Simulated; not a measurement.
## Functionals, potentials and the resistivity of TiSe2 (P-3m1)

Aim: compare λ and ρ(T) of TiSe2 (P-3m1) across functionals, potentials and cells. The first relaxation steps of the session are not shown, so no cell shown is the starting entry, unless a step says so.

Program: an electronic-structure code. Level of theory: DFT PBE, scalar-relativistic, plane waves, PAW, in the first sound run; inputs show where later runs differ. Results are calculated unless marked as measured.

## Step 1: The cell after earlier relaxation steps

The structure is trigonal, space group P-3m1 (No. 164). Conventional cell: a = 3.543 Å, b = 3.543 Å, c = 6.726 Å, α = 90.00°, β = 90.00°, γ = 120.00°. Nearest to Ti lie 6 Se at 2.56 Å. Nearest to Se lie 3 Ti at 2.56 Å. Farther neighbours and most contacts between anions are not listed.

## Step 2: Relaxing tightly for phonons

Residual forces and stress shift phonon frequencies, so the cell is relaxed again, with tight thresholds and the mesh and smearing of this input. Earlier relaxation steps are not shown.

The input, input.yaml:

```yaml
crystal:
  lattice:
    - [3.5427033391, 0.0, 0.0]
    - [-1.7713516695, 3.0680710897, 0.0]
    - [0.0, 0.0, 6.7262013188]
  atoms:
    - { symbol: Ti, position: [0.0, 0.0, 0.0] }
    - { symbol: Se, position: [0.3333333333, 0.6666666667, 0.2299058355] }
    - { symbol: Se, position: [0.6666666667, 0.3333333333, 0.7700941645] }
kpoints:
  mp_grid: { grid: [9, 9, 4] }
hamiltonian:
  xc: pbe
scf:
  occupations: { method: methfessel_paxton, width: 0.2 }
output:
  forces: true
  stress: true
  eigenvalues: true
relax:
  adjacent_minimum: "off"
  f_tol: 0.001
  max_steps: 60
  cell: { stress_tol: 0.01 }
```

Launch:

```console
dft run input.yaml --threads 8 --pin off --max-ram 16384MiB --backend cpu --events-out ev --progress --plain --runs-dir out
```

Numbers of over 12 decimals in the logs are rounded to 6 here.

The program printed:

```text
[the first part of the log is left out]
  E_vxc        = -319.060410  (∫ρ·V_xc dr)
  E_paw        = -4868.825129  (= ΣΔE_a)
  E_vpaw       = 269.319924  (= ΣTr[D̂ρ^β])
  E_aug_tail   = -0.001093  (compensation charges beyond the density's cutoff)
  E_ewald      = -4120.973334
  E_smearing   = 0.000477  (= −TS)
  E_closure    = 0.000000  (closes the sum)
  Σ components = -13441.204048   (vs F -13441.204048, Δ=0.00e0)
--- Forces (eV/Å), atoms counted from 1 ---
  atom   1  Ti    -0.00000000     0.00000000     0.00000000
  atom   2  Se    -0.00000000     0.00000000    -0.00005948
  atom   3  Se     0.00000000    -0.00000000     0.00005948
  max |Σ_I F_I| component: 6.94e-18 eV/Å
--- Stress (GPa, compression-positive) ---
       -0.000392       0.000000      -0.000000
        0.000000      -0.000392      -0.000000
       -0.000000      -0.000000       0.000033
  P = ⅓ Tr σ = -0.0003 GPa (-0.003 kbar)
--- Band table (eV; the first three rows and the last of 43) ---
  k-point 0: bands = ["-49.7337", "-39.2948", "-39.2948", "-39.2945", "-39.2945", "-39.2758", "-39.2758", "-39.2755", "-39.2755", "-39.2659", "-39.2656", "-25.9601", "-25.9421", "-25.9421", "-5.7580", "-4.7152", "3.0984", "5.7113", "5.7113", "7.3032", "8.3607", "8.3607", "8.3845", "8.3845", "8.5587", "11.3336", "11.3336"]
  k-point 1: bands = ["-49.7337", "-39.2948", "-39.2948", "-39.2945", "-39.2945", "-39.2758", "-39.2758", "-39.2755", "-39.2755", "-39.2659", "-39.2656", "-25.9601", "-25.9421", "-25.9421", "-5.7123", "-4.7862", "3.3837", "5.7167", "5.7167", "6.5571", "8.3562", "8.3562", "8.3627", "8.3627", "8.8216", "11.3746", "11.3746"]
  k-point 2: bands = ["-49.7337", "-39.2948", "-39.2948", "-39.2945", "-39.2945", "-39.2758", "-39.2758", "-39.2755", "-39.2755", "-39.2659", "-39.2657", "-25.9601", "-25.9421", "-25.9421", "-5.6592", "-4.8641", "3.7748", "5.7222", "5.7222", "5.8606", "8.3351", "8.3351", "8.3579", "8.3579", "8.9497", "11.4155", "11.4155"]
  k-point 42: bands = ["-49.7261", "-39.2940", "-39.2936", "-39.2936", "-39.2933", "-39.2761", "-39.2761", "-39.2758", "-39.2756", "-39.2648", "-39.2648", "-26.0009", "-26.0009", "-25.9385", "-4.1743", "-4.1743", "3.9381", "3.9381", "4.0474", "5.1440", "5.7323", "5.7323", "9.0163", "9.2470", "9.2470", "11.0003", "11.0003"]
--- Relaxed structure (5 steps of the walk, 5 accepted, 1 SCFs on fresh bases) ---
  F+E_penalty+E_count = -13441.20404808 eV   max|allowed force component| = 5.948e-5 eV/Å   (the final SCF, on the basis selected at the relaxed cell)
  cell:  # Å, volume = 73.3687 Å³
    - [3.543182, -2.8871345216204062e-11, 2.241048795382864e-19]
    - [-1.771591, 3.068486, 0]
    - [4.2548709051494605e-19, 1.1400892228970301e-19, 6.748287]
  atoms:
    - { symbol: Ti, position: [0, 0, 0] }
    - { symbol: Se, position: [0.333333, 0.666667, 0.229092] }
    - { symbol: Se, position: [0.666667, 0.333333, 0.770908] }
```

Wall time 5 s (8 threads of Arm Neoverse V1, shared host); peak memory 0.51 GiB; 32 s of CPU time.

Step by step:

```tsv
step	energy less that of the first step (eV)	largest force component (eV/Å)	pressure (GPa)	volume (Å³)
1	0.0000	0.0030	0.00	73.11
2	0.0000	0.0047	0.01	73.19
3	0.0000	0.0006	0.00	73.17
4	0.0000	0.0002	0.00	73.28
5	0.0000	0.0001	0.00	73.37
6	0.0000	0.0001	0.00	73.37
```

The log counts 1 steps on a newly chosen plane-wave basis, not all of them marked here; energy and pressure can jump at such steps.

```tsv
conventional cell, symmetrised	before	after	change
a (Å)	3.543	3.543	+0.0 %
b (Å)	3.543	3.543	+0.0 %
c (Å)	6.726	6.748	+0.3 %
volume (Å³/atom)	24.37	24.46	+0.4 %
```

The relaxed structure:

```cif
data_structure
_symmetry_space_group_name_H-M 'P 1'
_symmetry_Int_Tables_number 1
_cell_length_a 3.5432
_cell_length_b 3.5432
_cell_length_c 6.7483
_cell_angle_alpha 90.000
_cell_angle_beta 90.000
_cell_angle_gamma 120.000
_cell_volume 73.37
loop_
_atom_site_label
_atom_site_type_symbol
_atom_site_fract_x
_atom_site_fract_y
_atom_site_fract_z
_atom_site_occupancy
Ti1 Ti 0.00000 0.00000 0.00000 1
Se2 Se 0.33333 0.66667 0.22909 1
Se3 Se 0.66667 0.33333 0.77091 1
```

Numbers from this step:

```yaml
pressure: -2.50e-4 GPa
volume_per_atom: 24.46 Å³
metallic_on_mesh: yes
gap_on_the_k_mesh: 0 eV
```

The largest force is now 5.9e-5 eV/Å and the largest stress component 3.9e-4 GPa.

## Step 3: Relaxing tightly for phonons (LDA, PAW)

The cell is relaxed at this level, with tight thresholds.

This step: DFT LDA, scalar-relativistic, plane waves, PAW.

input.yaml: that of step 2 with these lines changed.

```diff
@@ -12,3 +12,3 @@
 hamiltonian:
-  xc: pbe
+  xc: lda
 scf:
```

Total energies of two functionals don't compare.

The program printed:

```text
[the first part of the log is left out]
  E_paw        = -4652.024169  (= ΣΔE_a)
  E_vpaw       = 256.882979  (= ΣTr[D̂ρ^β])
  E_aug_tail   = -0.001079  (compensation charges beyond the density's cutoff)
  E_ewald      = -4812.741281
  E_core_change = 4.760675  (= ΣΔE_core)
  E_smearing   = 0.000038  (= −TS)
  E_closure    = -0.000000  (closes the sum)
  Σ components = -13220.309934   (vs F -13220.309934, Δ=0.00e0)
--- Forces (eV/Å), atoms counted from 1 ---
  atom   1  Ti    -0.00000000    -0.00000000     0.00000000
  atom   2  Se    -0.00000000    -0.00000000     0.00005556
  atom   3  Se     0.00000000     0.00000000    -0.00005556
  max |Σ_I F_I| component: 2.31e-18 eV/Å
--- Stress (GPa, compression-positive) ---
        0.000004      -0.000000       0.000000
       -0.000000       0.000004       0.000000
        0.000000       0.000000      -0.000804
  P = ⅓ Tr σ = -0.0003 GPa (-0.003 kbar)
--- Band table (eV; the first three rows and the last of 43) ---
[...]
--- Relaxed structure (9 steps of the walk, 8 accepted, 2 SCFs on fresh bases) ---
[...]
cell:  # Å, volume = 59.3261 Å³
    - [3.442614, -2.8051868108659494e-11, -1.1072239537642153e-17]
    - [-1.721307, 2.981392, 2.9667976425151643e-18]
    - [-2.1021831367803875e-17, -5.632782738242694e-18, 5.780144]
  atoms:
    - { symbol: Ti, position: [0, 0, 0] }
    - { symbol: Se, position: [0.333333, 0.666667, 0.265345] }
    - { symbol: Se, position: [0.666667, 0.333333, 0.734655] }
```

Wall time 9.1 s (8 threads); peak memory 0.5 GiB; 57 s of CPU time.

Step by step:

```tsv
step	energy less that of the first step (eV)	largest force component (eV/Å)	pressure (GPa)	volume (Å³)
1	0.0000	0.4578	-5.25	73.11
2	-0.1108	0.2549	1.74	63.33
3	-0.1579	0.0987	0.49	61.71
4	-0.1974	0.1072	0.45	59.67
5	-0.1920	0.0641	0.94	57.83
6	-0.1997	0.0253	-0.10	59.58
7	-0.1999	0.0102	-0.05	59.36
8	-0.1999	0.0003	0.00	59.35
9	-0.1981	0.0006	-0.01	59.35
10	-0.1981	0.0000	0.00	59.33
11	-0.1981	0.0001	0.00	59.33
```

The log counts 2 steps on a newly chosen plane-wave basis, not all of them marked here; energy and pressure can jump at such steps. Relaxation step 5 was tried and not accepted.

```tsv
cell as run	before	after	change
a (Å)	3.543	3.443	-2.8 %
b (Å)	3.543	3.443	-2.8 %
c (Å)	6.726	5.780	-14.1 %
volume (Å³/atom)	24.37	19.78	-18.9 %
```

The atoms that moved most (Å, as changes of fractional coordinates times the final cell):

```tsv
atom	dx	dy	dz	length
Se3	0.000	0.000	-0.205	0.205
Se2	0.000	0.000	0.205	0.205
```

The relaxed structure:

```cif
data_structure
_symmetry_space_group_name_H-M 'P 1'
_symmetry_Int_Tables_number 1
_cell_length_a 3.4426
_cell_length_b 3.4426
_cell_length_c 5.7801
_cell_angle_alpha 90.000
_cell_angle_beta 90.000
_cell_angle_gamma 120.000
_cell_volume 59.33
loop_
_atom_site_label
_atom_site_type_symbol
_atom_site_fract_x
_atom_site_fract_y
_atom_site_fract_z
_atom_site_occupancy
Ti1 Ti 0.00000 0.00000 0.00000 1
Se2 Se 0.33333 0.66667 0.26535 1
Se3 Se 0.66667 0.33333 0.73465 1
```

This step gave:

- pressure: -2.65e-4 GPa
- volume per atom: 19.78 Å³

The largest force is now 5.6e-5 eV/Å and the largest stress component 8.0e-4 GPa, small enough for phonons.

(Continued in part 2 of 4.)

[Logs are printed without paths, hosts, clocks, repeated set-up lines and the standing remarks that a program may print on its own settings, such as how far it seeks lower states.]

[Hosts, paths, dates, database ids (printed as entryN), source tags and the programs' standing remarks are cut or masked in the printed files.]
